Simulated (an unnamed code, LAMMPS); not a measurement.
# Hybrid functionals on glassy 56SiO2-26Al2O3-18BaO (mol %) (114 atoms)

What does exact exchange change in glassy 56SiO2-26Al2O3-18BaO (mol %) (114 atoms)?

Method: Kohn-Sham DFT, PBE, PAW (set soft_2), plane waves, in the unnamed code.

**1. The structure**

The cell holds 114 atoms: 19 Si, 18 Al, 6 Ba and 71 O. Its edges and angles: a = 11.541 Å, b = 11.541 Å, c = 11.541 Å, α = 90.0°, β = 90.0°, γ = 90.0°. 114 atoms (19 Si, 18 Al, 6 Ba, 71 O) placed at random at 3.09 g/cm³, melted at 4000 K for 10 ps at fixed volume with the Morse and Coulomb pair potential with partial charges (Pedone, Malavasi, Menziani, Cormack and Segre, J. Phys. Chem. B 110, 11780 (2006)). Quenched from 4000 K to 300 K at 20 K/ps and fixed volume, held 10 ps at zero pressure, then minimised at fixed cell.

Before any run, some limits are plain. The quench rate of 20 K/ps is many orders above laboratory rates, so the cell is likely richer in defects and strain than a real sample. The network of bonds at the start is that of the classical potential that made the cell, and needn't be the one that DFT or experiment would give. Only the Γ point is sampled, in a cell whose shortest periodic width is 12 Å. Spin–orbit coupling is left out, which matters for the levels of the heavy elements.

**2. Making the structure**

A classical potential makes the cell.

This step: classical MD, Morse and Coulomb pair potential with partial charges (Pedone, Malavasi, Menziani, Cormack and Segre, J. Phys. Chem. B 110, 11780 (2006)) (LAMMPS 22 Jul 2025 - Update 4).

in.lmp

```
# melt-quench of Si19Al18Ba6O71
units metal
atom_style charge
boundary p p p
region box block 0 11.6934 0 11.6934 0 11.6934
create_box 4 box
mass 1 28.0850   # Si
mass 2 26.9815   # Al
mass 3 137.3270   # Ba
mass 4 15.9990   # O
create_atoms 1 random 19 64069 NULL overlap 1.5 maxtry 2000
create_atoms 2 random 18 64076 NULL overlap 1.5 maxtry 2000
create_atoms 3 random 6 64083 NULL overlap 1.5 maxtry 2000
create_atoms 4 random 71 64090 NULL overlap 1.5 maxtry 2000
pair_style hybrid/overlay pedone 5.5 coul/long 8.0
pair_coeff * * coul/long
pair_coeff 1 4 pedone 0.340554 2.006700 2.100000 1   # Si-O
pair_coeff 2 4 pedone 0.361581 1.900442 2.164818 0.9   # Al-O
pair_coeff 3 4 pedone 0.065011 1.547596 3.393410 5   # Ba-O
pair_coeff 4 4 pedone 0.042395 1.379316 3.618701 22   # O-O
set type 1 charge 2.4
set type 2 charge 1.8
set type 3 charge 1.2
set type 4 charge -1.2
kspace_style pppm 1.0e-4
neigh_modify delay 0 every 1 check yes
thermo_style custom step time temp pe press density
thermo_modify norm yes
timestep 0.002
thermo 100
min_style cg
minimize 1e-4 1e-4 200 2000
reset_timestep 0
velocity all create 4000 64070 mom yes dist gaussian
# [... 14 lines left out ...]
thermo 1666
fix md all npt temp 300 300 0.2 iso 0 0 2
run 5000 post no
unfix md
thermo 100
min_style cg
minimize 0 1e-3 2000 20000
write_dump all custom glass.dump id type xs ys zs modify sort id
```

On the command line:

```sh
$ lmp -in in.lmp -log none -nocite
```

Numbers of over 12 decimals in the logs are rounded to 6 here.

Output:

```text
LAMMPS (22 Jul 2025 - Update 4)
Created orthogonal box = (0 0 0) to (11.6934 11.6934 11.6934)
Created 19 atoms
Created 18 atoms
Created 6 atoms
Created 71 atoms
PPPM initialization ...
  G vector (1/distance) = 0.37584525
  grid = 12 12 12
  estimated relative force accuracy = 7.7124318e-05
   Step          Time           Temp          PotEng         Press         Density
         0   0              0             -2.6183         662570.44      3.0940146
        67   0.134          0             -14.689609     -23337.1        3.0940146
Loop on 1 MPI rank(s) for 67 steps with 114 atoms
Minimization stats:
  Stopping criterion = energy tolerance
  Energy initial, next-to-last, final =
     -2.61830002103359  -14.6882493761101  -14.6896086194129
  Force two-norm initial, final = 354.70291 3.0545792
  Iterations, force evaluations = 67 81
   Step          Time           Temp          PotEng         Press         Density
         0   0              4000          -14.689609      15693.009      3.0940146
       500   1              2009.6955     -14.559909     -11538.498      3.0940146
      1000   2              2027.7553     -14.587067      12994.342      3.0940146
Loop on 1 MPI rank(s) for 1000 steps with 114 atoms
[... 3 lines left out ...]
      2499   4.998          4311.1296     -14.18781       48563.769      3.0940146
      3332   6.664          3935.2247     -14.169623      23906.517      3.0940146
      4165   8.33           3852.1143     -14.276901      17989.138      3.0940146
      4998   9.996          3918.0673     -14.206554      8151.7823      3.0940146
      5831   11.662         4238.5224     -14.268447      12992.095      3.0940146
[... 1 line left out ...]
Loop on 1 MPI rank(s) for 5000 steps with 114 atoms
   Step          Time           Temp          PotEng         Press         Density
[... 12 lines left out ...]
Loop on 1 MPI rank(s) for 92500 steps with 114 atoms
   Step          Time           Temp          PotEng         Press         Density
[... 3 lines left out ...]
    103292   206.584        298.77465     -14.91398      -7221.1135      3.1947679
    103500   207            336.75546     -14.908597      7374.0006      3.2184268
Loop on 1 MPI rank(s) for 5000 steps with 114 atoms
   Step          Time           Temp          PotEng         Press         Density
    103500   207            336.75546     -14.9086        7371.8667      3.2184268
    103528   207.056        336.75546     -14.953559     -225.33823      3.2184268
Loop on 1 MPI rank(s) for 28 steps with 114 atoms
Minimization stats:
  Stopping criterion = linesearch alpha is zero
  Energy initial, next-to-last, final =
     -14.9085997673069  -14.9535588080825  -14.9535588080825
  Force two-norm initial, final = 13.999578 0.35286556
  Iterations, force evaluations = 28 85
```

**3. Plane-wave single point**

The first run fixes the reference, at a cutoff of 420 eV.

input.yaml

```yaml
crystal:
  lattice:
    - [11.54074, 0.0, 0.0]
    - [0.0, 11.54074, 0.0]
    - [0.0, 0.0, 11.54074]
  atoms:
    - { symbol: Si, position: [0.40138, 0.95418, 0.17146] }
    - { symbol: Si, position: [0.11097, 0.28009, 0.63142] }
    - { symbol: Si, position: [0.24205, 0.5205, 0.67264] }
    - { symbol: Si, position: [0.65291, 0.69578, 0.1704] }
    - { symbol: Si, position: [0.08679, 0.38684, 0.02089] }
    - { symbol: Si, position: [0.89431, 0.71939, 0.46724] }
    - { symbol: Si, position: [0.31809, 0.41135, 0.29393] }
    - { symbol: Si, position: [0.18729, 0.63058, 0.08313] }
    - { symbol: Si, position: [0.22303, 0.15423, 0.22005] }
    - { symbol: Si, position: [0.97849, 0.93275, 0.79387] }
    - { symbol: Si, position: [0.54341, 0.74658, 0.77439] }
    - { symbol: Si, position: [0.83142, 0.17769, 0.43061] }
    - { symbol: Si, position: [0.85724, 0.08315, 0.97972] }
    - { symbol: Si, position: [0.1359, 0.8391, 0.51617] }
    - { symbol: Si, position: [0.671, 0.30544, 0.8319] }
    - { symbol: Si, position: [0.69242, 0.44156, 0.21182] }
    - { symbol: Si, position: [0.48112, 0.4886, 0.81243] }
    - { symbol: Si, position: [0.48008, 0.7719, 0.34626] }
    - { symbol: Si, position: [0.22403, 0.06623, 0.75086] }
    - { symbol: Al, position: [0.31153, 0.83176, 0.71201] }
    - { symbol: Al, position: [0.92013, 0.32052, 0.83477] }
    - { symbol: Al, position: [0.24894, 0.65439, 0.34622] }
    - { symbol: Al, position: [0.56646, 0.95214, 0.50172] }
    - { symbol: Al, position: [0.65527, 0.18893, 0.59884] }
    - { symbol: Al, position: [0.54601, 0.42027, 0.45113] }
    - { symbol: Al, position: [0.79864, 0.9386, 0.37422] }
    - { symbol: Al, position: [0.4281, 0.65389, 0.54125] }
    - { symbol: Al, position: [0.12918, 0.71712, 0.83719] }
    - { symbol: Al, position: [0.27485, 0.20737, 0.97879] }
    - { symbol: Al, position: [0.61654, 0.09076, 0.28613] }
    - { symbol: Al, position: [0.68002, 0.94133, 0.1064] }
    - { symbol: Al, position: [0.44832, 0.53519, 0.08095] }
    - { symbol: Al, position: [0.54519, 0.27897, 0.07869] }
    - { symbol: Al, position: [0.05671, 0.09055, 0.43466] }
    - { symbol: Al, position: [0.76343, 0.86124, 0.63791] }
    - { symbol: Al, position: [0.89835, 0.25274, 0.17571] }
    - { symbol: Al, position: [0.3595, 0.78727, 0.97023] }
    - { symbol: Ba, position: [0.52382, 0.05042, 0.86423] }
    - { symbol: Ba, position: [0.75926, 0.48314, 0.59325] }
    - { symbol: Ba, position: [0.85629, 0.6207, 0.94704] }
    - { symbol: Ba, position: [0.0203, 0.4298, 0.33952] }
    - { symbol: Ba, position: [0.37118, 0.16372, 0.48797] }
    - { symbol: Ba, position: [0.07787, 0.91727, 0.12912] }
    - { symbol: O, position: [0.25801, 0.28282, 0.26554] }
    - { symbol: O, position: [0.73374, 0.02089, 0.99276] }
    - { symbol: O, position: [0.41806, 0.38344, 0.38346] }
    - { symbol: O, position: [0.70467, 0.14178, 0.39635] }
    - { symbol: O, position: [0.98476, 0.41744, 0.93194] }
    - { symbol: O, position: [0.00944, 0.29556, 0.71982] }
    - { symbol: O, position: [0.56303, 0.0639, 0.59761] }
    - { symbol: O, position: [0.94088, 0.98158, 0.9235] }
    - { symbol: O, position: [0.1814, 0.68241, 0.20943] }
    - { symbol: O, position: [0.49568, 0.81557, 0.4783] }
    - { symbol: O, position: [0.31465, 0.65682, 0.03268] }
    - { symbol: O, position: [0.89232, 0.11824, 0.11056] }
    - { symbol: O, position: [0.02522, 0.31907, 0.12701] }
    - { symbol: O, position: [0.53589, 0.65496, 0.10863] }
    - { symbol: O, position: [0.13684, 0.50344, 0.07832] }
    - { symbol: O, position: [0.00706, 0.79741, 0.80829] }
    - { symbol: O, position: [0.53438, 0.55079, 0.53263] }
    - { symbol: O, position: [0.43271, 0.7464, 0.68229] }
    - { symbol: O, position: [0.10318, 0.70035, 0.99324] }
    - { symbol: O, position: [0.80782, 0.72956, 0.57799] }
    - { symbol: O, position: [0.8801, 0.19517, 0.90572] }
    - { symbol: O, position: [0.5318, 0.96982, 0.12394] }
    - { symbol: O, position: [0.33258, 0.06211, 0.22845] }
    - { symbol: O, position: [0.21044, 0.77995, 0.4172] }
    - { symbol: O, position: [0.16186, 0.59165, 0.76232] }
    - { symbol: O, position: [0.65843, 0.43565, 0.34585] }
    - { symbol: O, position: [0.72912, 0.57952, 0.18178] }
    - { symbol: O, position: [0.78371, 0.38667, 0.81298] }
    - { symbol: O, position: [0.36412, 0.49124, 0.7398] }
    - { symbol: O, position: [0.63837, 0.26968, 0.95875] }
    - { symbol: O, position: [0.89386, 0.24309, 0.32992] }
    - { symbol: O, position: [0.12813, 0.97776, 0.49915] }
    - { symbol: O, position: [0.27867, 0.10887, 0.86812] }
    - { symbol: O, position: [0.19178, 0.14238, 0.0895] }
    - { symbol: O, position: [0.41126, 0.23316, 0.03052] }
    [... 30 atom lines left out ...]
    - { symbol: O, position: [0.40361, 0.65866, 0.37056] }
    - { symbol: O, position: [0.09828, 0.00364, 0.76526] }
    - { symbol: O, position: [0.26228, 0.79534, 0.8501] }
    - { symbol: O, position: [0.20494, 0.18047, 0.67165] }
    - { symbol: O, position: [0.85798, 0.80417, 0.36066] }
    - { symbol: O, position: [0.60453, 0.74637, 0.29155] }
kpoints:
  mp_grid: { grid: [1, 1, 1] }
hamiltonian:
  xc: pbe
scf:
  occupations: { method: fermi_dirac, width: 0.025 }
output:
  forces: true
  stress: true
  populations: true
  dos:
    method: { smearing: { sigma: 0.08 } }
    de: 0.1
    projected: { site_lists: { Al: [Al], Ba: [Ba], O: [O], Si: [Si] } }
  eigenvalues: true
  write_density: true
  write_potential: true
  volumetric_format: npy
```

On the command line:

```sh
$ dft run input.yaml --threads 4 --pin off --max-ram 8192MiB --backend cpu --events-out ev --progress --plain --runs-dir out
```

Output:

```text
Engine: dft, x86_64-unknown-linux-gnu
Pseudopotentials: kind: paw
Pseudopotential: Si, paw, valence charge 4, recommended cutoff 420 eV (normal), Si.paw
Pseudopotential: Al, paw, valence charge 3, recommended cutoff 420 eV (normal), Al.paw
Pseudopotential: Ba, paw, valence charge 10, recommended cutoff 420 eV (normal), Ba.paw
Pseudopotential: O, paw, valence charge 6, recommended cutoff 420 eV (normal), O.paw
[... 5 lines on functional and potentials left out ...]
Crystal: 114 atoms, lattice volume = 1537.096 Å³
Basis set: ecut = 420 eV, 30047 PW (Γ), exchange–correlation on 160×160×160 points (8 copies of the dense FFT grid, shifted against one another)
Bands: 422, of which v1, the nominal top of the filled ones, is band 308 counted from 1 (307 counted from 0)
Symmetry: 1 space group operations
Space group: P1 (ITA 1), of the structure as read, at distance tolerance 1.2e-4 Å
k-points: 1
[... 9 lines on functional and potentials left out ...]
Initial density: superposition of atomic densities (neutral atoms: chi_scale 0, normalization atom), corrected by the library's trained network
Initial wavefunctions: pseudopotential atomic-orbital guess
Functional: x = pbe(κ = 0.804, μ = 0.219515), c = pbe(β = 0.066725)
SCF iter   1: F=—  HF=-97883.505371 eV  |F-HF|=—  |Δ(HF+E_count)|=         —  Δρ=1.93e-3  dr2=8.17e-2  ethr=1.77e-3  ⟨swp⟩=7.0  Hψ=2057  notcnv=0  defer=79
preconditioner: auto → Resta (q_TF=auto, 2.343 Å⁻¹)  ε∞=3.4  [insulator: Δε(μ)=3.193 eV  Ē_g=14.917 eV  σ=0.025 eV  W_gap=1.00  n_scr=340 (ndim 8)  ℏωp=23.3 eV  f_vac=0.098  D(μ)=0.00/eV (n_scr^D=0)  ε∞_Penn≈3.4]
SCF iter   2: F=—  HF=-97883.522561 eV  |F-HF|=—  |Δ(HF+E_count)|=   1.72e-2  Δρ=1.05e-3  dr2=2.18e-2  ethr=1.33e-5  ⟨swp⟩=2.0  Hψ=795  notcnv=0  defer=110
SCF iter   3: F=—  HF=-97883.526888 eV  |F-HF|=—  |Δ(HF+E_count)|=   4.33e-3  Δρ=5.13e-4  dr2=5.68e-3  ethr=3.54e-6  ⟨swp⟩=2.0  Hψ=548  notcnv=0  defer=110
SCF iter   4: F=—  HF=-97883.526880 eV  |F-HF|=—  |Δ(HF+E_count)|=   7.23e-6  Δρ=1.45e-4  dr2=4.51e-4  ethr=9.22e-7  ⟨swp⟩=2.0  Hψ=520  notcnv=0  defer=110
SCF iter   5: F=—  HF=-97883.526990 eV  |F-HF|=—  |Δ(HF+E_count)|=   1.10e-4  Δρ=6.52e-5  dr2=7.33e-5  ethr=7.32e-8  ⟨swp⟩=2.0  Hψ=549  notcnv=0  defer=110
SCF iter   6: F=—  HF=-97883.527656 eV  |F-HF|=—  |Δ(HF+E_count)|=   6.66e-4  Δρ=4.64e-5  dr2=2.74e-5  ethr=1.19e-8  ⟨swp⟩=2.0  Hψ=607  notcnv=0  defer=110
SCF iter   7: F=—  HF=-97883.527655 eV  |F-HF|=—  |Δ(HF+E_count)|=   1.71e-6  Δρ=1.22e-5  dr2=2.65e-6  ethr=4.44e-9  ⟨swp⟩=2.0  Hψ=607  notcnv=0  defer=110
SCF iter   8: F=—  HF=-97883.527657 eV  |F-HF|=—  |Δ(HF+E_count)|=   1.85e-6  Δρ=6.11e-6  dr2=5.00e-7  ethr=4.31e-10  ⟨swp⟩=2.0  Hψ=549  notcnv=0  defer=110
SCF iter   9: F=-97883.527657 eV  HF=-97883.527657 eV  |F-HF|=5.59e-9  |Δ(HF+E_count)|=   4.35e-8  Δρ=2.22e-6  dr2=7.12e-8  ethr=1.62e-11  ⟨swp⟩=24.0  Hψ=4133  notcnv=0
SCF 1 converged in 9 iterations: F = -97883.527657 eV  dr2 = 7.12e-8
  greatest PAW one-centre occupation: 0.955 electrons in one spin orbital (limit 2), on the Ba atom at site 40 (counted from 0), in its partial waves of l = 0
SCF converged after 9 iterations
Free energy (F): -97883.527657 eV
Harris-Foulkes:  -97883.527657 eV  (|F-HF|=5.59e-9)
Internal energy: -97883.527657 eV  (E = F + TS)
E sigma→0 (E₀):  -97883.527657 eV
Fermi energy:    6.458950 eV
--- Per-component energies (eV) ---
  E_band       = -1923.199253
  E_kinetic    = 15052.528662
  E_local      = -37831.998842  (includes V_loc(G=0)·N_el)
  E_nonlocal   = 4407.114656
  E_hartree    = 14211.192042
  E_xc         = -8100.859240
  E_vxc        = -9024.842650  (∫ρ·V_xc dr)
  E_paw        = -60809.334388  (= ΣΔE_a)
  E_vpaw       = -2948.550586  (= ΣTr[D̂ρ^β])
  E_aug_tail   = 0.181581  (compensation charges beyond the density's cutoff)
  E_ewald      = -24812.352128
  E_smearing   = -0.000000  (= −TS)
  E_closure    = 0.000000  (closes the sum)
  Σ components = -97883.527657   (vs F -97883.527657, Δ=0.00e0)
--- Forces (eV/Å), atoms counted from 1 ---
  atom   1  Si     0.69276490    -0.44496390    -0.16713612
  atom   2  Si     0.25964627    -0.56152502     0.25351235
  atom   3  Si     0.75997121     0.62323705     0.74645770
  atom   4  Si    -2.31789324    -0.81330408     0.33205573
  atom   5  Si     0.22364777    -0.73857618     0.13793264
  atom   6  Si     0.30640324     2.02812007     0.22147004
  atom   7  Si     0.40737404    -0.26025353    -0.51538026
  atom   8  Si     0.27335243     0.17369829    -0.64060485
  atom   9  Si     1.16073946     0.21877373     0.14403884
  atom  10  Si     0.32754182     0.58046442    -0.10197130
  atom  11  Si    -1.67254817    -0.68248102     0.20166524
  atom  12  Si    -0.82459145    -1.37049741    -0.60568901
  atom  13  Si     0.50561545     0.59141603    -0.01810178
  atom  14  Si    -0.48067813     0.18983210    -0.86840800
[...]
atom 113  O      0.13145877    -0.24071603    -1.28652199
  atom 114  O      1.41505974     0.22077256     0.99019032
  max |Σ_I F_I| component: 9.40e-5 eV/Å
--- Stress (GPa, compression-positive) ---
        7.811580      -0.530127       1.192321
       -0.530131       5.965966      -0.335668
        1.192324      -0.335671       9.063843
  P = ⅓ Tr σ = 7.6138 GPa (76.138 kbar)
--- Band table (eV) ---
  k-point 0: bands = ["-23.2312", "-22.5171", "-21.7034", "-21.5198", [... 406 levels ...], "13.8714", "13.8896", "13.9082", "13.9341", "13.9555", "13.9866", "14.0051", "14.0211", "14.0386", "14.0400", "14.0505", "14.0914"]
--- Löwdin populations: 114 sites ---
  site symbol       q [e]
     0     Si      2.2583
     1     Si      2.2706
     2     Si      2.2299
[...]
113      O      6.7820
  spilling = 0.011795 (of n_electrons = 616.000000)
```

The job ended after 14 s (4 threads of Intel Xeon 6975P-C (Granite Rapids), shared host; peak memory 2.2 GiB).

Reading the cycles: dr2 is the Hartree energy of the density residual (eV), the measure of convergence; HF is the Harris–Foulkes estimate of the energy, which meets the free energy F at convergence.

Read from the output:

```yaml
free_energy: -97883.5277 eV
free_energy_per_atom: -858.6274 eV/atom
scf_cycles: 9
pressure: 7.614 GPa
r_m_s_force_component: 0.7799 eV/Å
longest_force: 3.313 eV/Å
fermi_energy: 6.459 eV
spacing_of_highest_filled_and_lowest_empty_level: 3.029 eV
spilling_of_the_projection: 0.01179
```

The r.m.s. force component of 0.78 eV/Å and the pressure of 7.6 GPa set the scale for the differences below.

(Part 1 of 3 ends here.)

[Logs are printed without paths, hosts, clocks, repeated set-up lines and the standing remarks that a program may print on its own settings, such as how far it seeks lower states.]

[Hosts, paths, dates, database ids (printed as entryN), source tags and the programs' standing remarks are cut or masked in the printed files.]
